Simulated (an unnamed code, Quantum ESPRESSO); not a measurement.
## MoSe2 [001], 2H: uniaxial strain and lateral response

The c axis is held at a set length while the cell relaxes sideways. How do the lateral strain and the stress follow? The strained cell has c along the load; unstrained it is a = 3.2747 Å, b = 3.2747 Å, c = 12.7110 Å, α = 90.00°, β = 90.00°, γ = 120.00°, with 6 atoms.

Calculated with Quantum ESPRESSO 7.5, PBE-D3(BJ), GBRV 1.5 ultrasoft potentials, cutoff 680 eV, Fermi–Dirac smearing 0.02 eV, k-mesh 10×10×3, no spin polarisation, no spin-orbit coupling.

Relaxed positions at 0 %:

```csv
atom,x,y,z
Mo,0.3333,0.6667,0.2500
Mo,0.6667,0.3333,0.7500
Se,0.3333,0.6667,0.6183
Se,0.6667,0.3333,0.1183
Se,0.3333,0.6667,0.8817
Se,0.6667,0.3333,0.3817
```

| ε_c (%) | a (Å) | c (Å) | ε_a (%) | σ (GPa, tension positive) |
| --- | --- | --- | --- | --- |
| −3 | 3.2822 | 12.3296 | 0.229 | −2.51 |
| −2 | 3.2792 | 12.4567 | 0.139 | −1.53 |
| 0 | 3.2747 | 12.7110 | 0.000 | 0.01 |
| 1 | 3.2727 | 12.8381 | −0.059 | 0.58 |
| 2 | 3.2712 | 12.9652 | −0.105 | 1.06 |
| 3 | 3.2700 | 13.0923 | −0.141 | 1.46 |

**Question.** Fit both responses and give the free strain and the stress at −1 %, a row left out above.

Least squares with y = y0 + y1 ε + y2 ε² (ε in %) gives ε_a = −0.002 + (−0.0615) ε + (0.0050) ε² and σ = 0.00 + (0.657) ε + (−0.058) ε² GPa. The linear terms put the ratio of free to applied strain at −0.061 and the Young modulus at 66 GPa.

At −1 % the free strain comes out as 0.065 %. The run itself gives 0.064 %, so the estimate misses by 0.001 %, a rounding's worth.

The stress comes out as −0.72 GPa. The run itself gives −0.68 GPa, so the estimate misses by 0.04 GPa, more than the largest misfit of the fitted rows (0.02 GPa).

The negative ε² term means that the crystal stiffens in compression and softens in tension.

The same fit over all rows at other levels or in other programs gives the strain ratio = −0.058 with PBE-D3(BJ) (unnamed code) and −0.060 with PBE-D3(BJ) (Quantum ESPRESSO, PseudoDojo).

Wall times in the study that this comes from, which may hold more runs than are used here (PBE-D3(BJ), MoSe2, 6 atoms, k-mesh 10×10×3), on shared hosts:

| program | run | cutoff | hardware | runs | wall time |
| --- | --- | --- | --- | --- | --- |
| unnamed code | cell relaxation | 600 eV | 4 threads of Arm Neoverse V1 | 1 | 27 s |
| unnamed code | cell relaxation and bands | 600 eV | 4 threads of Arm Neoverse V1 | 7 | 26 to 62 s each |

[Logs are printed without paths, hosts, clocks, repeated set-up lines and the standing remarks that a program may print on its own settings, such as how far it seeks lower states.]
